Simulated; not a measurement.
# Co_B (+1) in a 54-atom cell of BP (F-43m), part 2 of 2

How does the lattice of BP (F-43m) respond to Co_B at charge +1, and which states lie at the filling edge? The model is a cell of 54 host atoms with 1 B taken out and 1 Co put in.

Plane-wave PAW DFT, r2SCAN; relaxation and single points of a defect supercell at fixed charge in a uniform background.

So far: Set-up; Geometry, r2SCAN.

## (3) Single point

Level of this step: plane-wave PAW DFT, r2SCAN; single point of a charged defect supercell on the structure relaxed with r2SCAN; PAW set soft_1.

This run also reports how far each state near the gap is spread, and the spin density at the nuclei.

Contents of qp1_M3.point/input.yaml:

```yaml
crystal:
  checkpoint: "../qp1_M3.relax.run"
  host: checkpoint
total_charge: 1
basis:
  ecutwfc: 500
  xc_grid: 2
hamiltonian:
  xc: r2scan
  pseudopotentials: { kind: paw, paw: { folder: soft_1 } }
kpoints:
  mp_grid: { grid: [2, 2, 2], shift: [0.5, 0.5, 0.5] }
magnetization:
  spin_polarized: true
  initial_magnetization: 3
  spin_locking: { lock_magnetization: hard }
scf:
  occupations: { method: fixed }
  max_iter: 80
output:
  forces: true
  eigenvalues: true
  charged_corrections:
    epsilon: 9.31
    static_epsilon: 9.42
    defect_position: [0.666667, 0.333333, 0.666667]
  eigenstates: { localisation: true }
  populations: true
  efg: {}
checkpoint:
  read: "../qp1_M3.relax.run"
  write: "../qp1_M3.point.run"
  compress: false
  write_wavefunctions: false
  write_every: 100000
```

Launch:

```
$ dft run input.yaml --threads 4 --pin off --max-ram 7536MiB --backend cpu --events-out ev --progress --plain --runs-dir out
```

Numbers of over 12 decimals in the logs are rounded to 6 here.

The log of the run:

```text
[...]
crystal.checkpoint: the structure is that of <dir>, a `relax` run, at its step 9: its result, under r2scan at a charge of 1 e; 54 atoms read, 1 with a starting moment; crystal.structure_sha256 for this input is
[...]
Crystal: 54 atoms, lattice volume = 630.129 Å³
Basis set: ecut = 500 eV, 16049 PW (Γ), exchange–correlation on 144×144×144 points (8 copies of the dense FFT grid, shifted against one another)
Bands: 170, of which v1, the nominal top of the filled ones, is band 115 counted from 1 (114 counted from 0)
Symmetry: 1 space group operations
[...]
k-points: 4 of 8 (time reversal used)
[...]
Stability of the state it starts from, as read at its close in the collinear treatment: not read, because the mixer in use, unlike msr1, does not test its closes by its own steps (another_mixer); its run was given moments
Starting moments: Σ|m| = 3 μB on 1 of 54 sites; this step starts from the density that it was given
[...]
SCF iter   1: F=—  HF=-29731.726368 eV  |F-HF|=—  |Δ(HF+E_count)|=         —  Δρ=1.97e-6 (↑1.25e-6 ↓1.97e-6)  dr2=5.70e-8  dr2_τ=1.57e-10  dr2_m=2.13e-9  M=3.000 μB ∫|m|=3.097 μB  β_m=1.20  ethr=7.88e-11  ⟨swp⟩=3.4  Hψ=3227  notcnv=0
[...]
SCF iter   3: F=-29731.726368 eV  HF=-29731.726368 eV  |F-HF|=9.80e-9  |Δ(HF+E_count)|=   4.22e-9  Δρ=8.05e-7 (↑7.95e-7 ↓8.05e-7)  dr2=1.45e-8  dr2_τ=5.17e-11  dr2_m=4.24e-11  M=3.000 μB ∫|m|=3.097 μB  ethr=2.49e-11  ⟨swp⟩=2.4  Hψ=3378  notcnv=0
SCF 1 converged in 3 iterations: F = -29731.726368 eV  dr2 = 1.45e-8
[...]
this state was not tested for a lower state beside it, because the mixer in use, unlike msr1, does not test its closes by its own steps (another_mixer; see scf.mixing.algorithm and scf.lower_state_search)
SCF converged after 3 iterations
Magnetization: 3.0000 μB (116.0000 up, 113.0000 down)
Absolute magnetization: 3.0988 μB (∫|ρ↑−ρ↓|, with the PAW one-centre terms)
[...]
Per-site moments (μB) at R_I (Å): [(0.013028, 0.806447), (0.012440, 0.804889), (0.012783, 0.807387), [... 51 left out ...]
Free energy (F): -29731.726368 eV
[...]
Internal energy: -29731.726368 eV  (E = F + TS)
E sigma→0 (E₀):  -29731.726368 eV
Fermi energy:    9.629450 (↑ 10.266448, ↓ 8.992453) eV
[...]
--- Forces (eV/Å), atoms counted from 1 ---
  atom   1  B     -0.00026939     0.00018022     0.00087996
  atom   2  P     -0.00189650     0.00366398    -0.00233377
  [... 2 atoms left out ...]
  atom   5  B     -0.00015660     0.00025582     0.00430971
  [... 3 atoms left out ...]
  atom   9  B     -0.00041719    -0.00061061     0.00218467
  [... 12 atoms left out ...]
  atom  22  P     -0.00347321     0.00578886    -0.00471020
  [... 1 atom left out ...]
  atom  24  P     -0.00216888     0.00879721    -0.00659461
  [... 3 atoms left out ...]
  atom  28  P      0.00248727    -0.00590271     0.00440448
  [... 6 atoms left out ...]
  atom  35  B      0.00301112    -0.00158932     0.00115531
  [... 1 atom left out ...]
  atom  37  B      0.00454448    -0.00085663     0.00183327
  [... 2 atoms left out ...]
  atom  40  P     -0.00320269     0.00181527    -0.00801747
  [... 6 atoms left out ...]
  atom  47  Co    -0.00076830    -0.00577775     0.00230881
  [... 3 atoms left out ...]
  atom  51  B      0.00338015    -0.00091103     0.00283951
  [... 3 atoms left out ...]
  max |Σ_I F_I| component: 4.15e-3 eV/Å
--- PAW observables at the nuclei: V_zz in 10²¹ V/m², potentials from the cell's mean, atoms counted from 1 ---
  [... 8 lines on atoms farther from the defect left out ...]
  atom   5  B  V_zz =    +0.170704   η = 0.5766   by run symmetry: allowed
            electrostatic potential = -325.976293 V   contact ρ = 485.198719 e/Å³   contact ρ_s (e/Å³): all electrons +0.034097, valence +0.043429
  [... 6 lines on atoms farther from the defect left out ...]
  atom   9  B  V_zz =    +0.118025   η = 0.9125   by run symmetry: allowed
[...]
atom  22  P  V_zz =    -5.009035   η = 0.0308   by run symmetry: allowed
[...]
atom  24  P  V_zz =    -2.083799   η = 0.7619   by run symmetry: allowed
[...]
atom  28  P  V_zz =    -1.725469   η = 0.6405   by run symmetry: allowed
[...]
atom  35  B  V_zz =    +0.148256   η = 0.4874   by run symmetry: allowed
[...]
atom  37  B  V_zz =    +0.236094   η = 0.5419   by run symmetry: allowed
[...]
atom  40  P  V_zz =    -3.103577   η = 0.5026   by run symmetry: allowed
[...]
atom  47  Co V_zz =    -6.769019   η = 0.6434   by run symmetry: allowed
[...]
atom  51  B  V_zz =    +0.233981   η = 0.5161   by run symmetry: allowed
[...]
--- Charged-cell corrections in eV (Makov–Payne, q = +1.000 e, ε = 9.310 of the electrons, 9.420 with the ions) ---
[...]
E_corr1          = +0.260537  (monopole, q²α_M/2εL)
  F Makov-Payne    = n/a  (the rows are of the electrons' constant alone; dft place-levels tells what screens the charge)
[...]
--- Band table (eV; the first three rows and the last of 8) ---
[...]
[... further k-points left out ...]
--- Löwdin populations: 54 sites ---
  site symbol       q [e]    m [muB]
     0      B      3.6177     0.0213
     1      P      4.2593     0.0221
  [... 2 atoms left out ...]
     4      B      3.6244     0.0212
  [... 3 atoms left out ...]
     8      B      3.6259     0.0244
  [... 12 atoms left out ...]
    21      P      4.6077     0.2577
  [... 1 atom left out ...]
    23      P      4.5150     0.0727
  [... 3 atoms left out ...]
    27      P      4.4998     0.0440
  [... 6 atoms left out ...]
    34      B      3.6279     0.0289
  [... 1 atom left out ...]
    36      B      3.6224     0.0224
  [... 2 atoms left out ...]
    39      P      4.5516     0.1353
  [... 6 atoms left out ...]
    46     Co     16.3868     1.3601
  [... 3 atoms left out ...]
    50      B      3.6228     0.0252
  [... 3 atoms left out ...]
  spilling = 0.008601 (of n_electrons = 229.000000)
```

Elapsed: 71 s, on 4 threads of Arm Neoverse V1, shared host; peak memory 3.1 GiB.

In the SCF lines HF is the Harris–Foulkes energy and dr2 the Hartree energy of the density residual, in eV; the loop may stop once dr2 is under the threshold and the program's other checks hold. Hψ counts applications of the Hamiltonian.

States next to the filling edge at the first k-point, on the run's own zero (eigenstates.tsv). The participation number counts the atoms that a state is spread over, of 54; bands count from 0.

| spin | band | energy (eV) | occupation | participation | largest share on | share |
| --- | --- | --- | --- | --- | --- | --- |
| down | 107 | 8.087 | 1.00 | 12.5 | Co47 | 0.26 |
| down | 108 | 8.128 | 1.00 | 11.2 | Co47 | 0.28 |
| down | 109 | 8.270 | 1.00 | 44.4 | Co47 | 0.07 |
| down | 110 | 8.378 | 1.00 | 5.3 | Co47 | 0.42 |
| down | 111 | 8.403 | 1.00 | 5.8 | Co47 | 0.40 |
| down | 112 | 8.992 | 1.00 | 44.0 | Co47 | 0.06 |
| down | 113 | 9.046 | 0.00 | 43.7 | Co47 | 0.06 |
| down | 114 | 10.546 | 0.00 | 5.2 | Co47 | 0.41 |
| down | 115 | 11.071 | 0.00 | 5.6 | Co47 | 0.39 |
| down | 116 | 11.100 | 0.00 | 5.5 | Co47 | 0.39 |
| down | 117 | 11.383 | 0.00 | 51.9 | P16 | 0.03 |
| up | 110 | 8.133 | 1.00 | 47.5 | Co47 | 0.04 |
| up | 111 | 8.140 | 1.00 | 46.4 | Co47 | 0.05 |
| up | 112 | 8.830 | 1.00 | 42.8 | Co47 | 0.05 |
| up | 113 | 8.838 | 1.00 | 42.7 | Co47 | 0.05 |
| up | 114 | 9.549 | 1.00 | 8.1 | Co47 | 0.27 |
| up | 115 | 10.266 | 1.00 | 9.7 | Co47 | 0.24 |
| up | 116 | 10.378 | 0.00 | 9.2 | Co47 | 0.25 |
| up | 117 | 11.339 | 0.00 | 51.4 | P16 | 0.03 |
| up | 118 | 11.351 | 0.00 | 51.8 | P32 | 0.03 |
| up | 119 | 11.361 | 0.00 | 51.6 | P50 | 0.03 |
| up | 120 | 11.625 | 0.00 | 47.8 | P30 | 0.03 |

Under r2SCAN at the first k-point of a 2×2×2 shifted mesh, the highest filled state is spin up, spread over 10 of 54 atoms, and the lowest empty one, 1.22 eV below it, is spin down, spread over 44 of 54 atoms.

Valence electrons by atom (Löwdin), nearest atoms first, with the excess over far atoms of the same element, which can also hold differences between inequivalent host sites (the log counts sites from 0):

| atom | distance from the centre (Å) | electrons | excess |
| --- | --- | --- | --- |
| Co47 | 0.05 | 16.387 | - |
| P28 | 2.08 | 4.500 | 0.230 |
| P24 | 2.09 | 4.515 | 0.245 |
| P40 | 2.10 | 4.552 | 0.282 |
| P22 | 2.14 | 4.608 | 0.338 |
| B37 | 3.21 | 3.622 | 0.004 |
| B51 | 3.21 | 3.623 | 0.005 |
| B5 | 3.22 | 3.624 | 0.006 |

The largest moments in the atoms' spheres: Co47 1.27, P22 0.07, P40 0.03, B43 0.03, B11 0.03, B53 0.03 μB.

Isotropic hyperfine couplings from the contact spin densities (Fermi contact term with core polarisation, no dipolar part), the largest:

| atom | isotope | distance from the centre (Å) | contact spin density (e/Å³) | A (MHz) |
| --- | --- | --- | --- | --- |
| P22 | 31P | 2.14 | 0.491 | 43.9 |
| P4 | 31P | 4.94 | 0.390 | 34.8 |
| P20 | 31P | 4.94 | 0.361 | 32.3 |
| P34 | 31P | 4.94 | 0.347 | 31.0 |
| P2 | 31P | 4.94 | 0.316 | 28.2 |
| P16 | 31P | 4.94 | 0.304 | 27.2 |
| P32 | 31P | 4.94 | 0.270 | 24.2 |
| P40 | 31P | 2.10 | 0.254 | 22.8 |
| P24 | 31P | 2.09 | 0.119 | 10.6 |
| P28 | 31P | 2.08 | 0.0590 | 5.3 |

From the caveats of place-levels on the r2SCAN run of this state at a 2×2×2 shifted mesh, each cut to its opening words:

- charge +1 (3 μB): it parts from the run at its places by a charge that spreads by about 3.5 Å along one vector (1.4 Å or more is wide), by its potential at epsilon 9.31, taken [...]
- charge +1 (3 μB): its moments are held at its close (magnetization.spin_locking), by a field of 0.610 eV a Bohr magneton, and its energy and levels are of the state that this [...]
- charge +1 (3 μB): filled levels lie above empty ones at the fixed electron count
- charge +1 (3 μB): flagged: stability check not made

## (4) Summary of results

| Item | Value |
| --- | --- |
| charge | +1 |
| total moment | 3.00 μB, locked in the input |
| energy over the lowest state of this charge, uncorrected | 1.08 eV |
| energy gained in the first finished relaxation of this state as set up | 2.07 eV, from the randomly displaced start |
| largest displacement from the ideal sites | 0.17 Å |
| neighbours of Co47 | P 2.09, P 2.10, P 2.10, P 2.11, B 3.20, B 3.21, B 3.21, B 3.21, B 3.22, B 3.22, B 3.22, B 3.24, B 3.24, B 3.26 Å |
| correction by place-levels, image charge and alignment (r2SCAN) | 0.31 eV |
| move of Co47 off its site | 0.05 Å |
| highest filled state at the first k-point | spin up, spread over 10 of 54 atoms |
| lowest empty state at the first k-point | 1.22 eV below it, spin down, spread over 44 of 54 atoms |
| largest moment in an atom's sphere | 1.27 μB on Co47 |
| largest contact hyperfine coupling | 44 MHz (31P, P22) |

What this shows: At charge +1 the cell relaxes by 2.07 eV from its start (a figure that depends in part on that start) in its first finished relaxation; after the last one (r2SCAN) atoms stand up to 0.17 Å from the ideal sites; at the first k-point the highest filled state is spread over 10 of 54 atoms and the lowest empty one lies 1.22 eV below it. place-levels (r2SCAN) holds charge +1 at 1 μB (lowest), 3 μB (1.03 eV over the lowest) and 5 μB (2.23 eV over the lowest), and puts (+1/0) at 0.34 eV above the valence top, with a gap of 1.41 eV. Another run of this charge, with another spin or start, lies 1.08 eV lower under r2SCAN at a 2×2×2 shifted mesh, so this is not the ground state. The energy fell by 2.074 eV from the randomly displaced start; against the sites as typed, P22 ends farthest off, by 0.17 Å, once the mean shift is taken out. What this leaves open: r2SCAN makes the gap too small and tends to spread out bound carriers.

[Logs are printed without paths, hosts, clocks, repeated set-up lines and the standing remarks that a program may print on its own settings, such as how far it seeks lower states.]

[Hosts, paths, dates, database ids (printed as entryN), source tags and the programs' standing remarks are cut or masked in the printed files.]

[A defect's name tells the site on which it was built; relaxed atoms can leave that site.]

[For some hosts the program warned that the k-mesh of the response run may be too coarse for force constants and the static dielectric constant; such warnings are not shown here.]
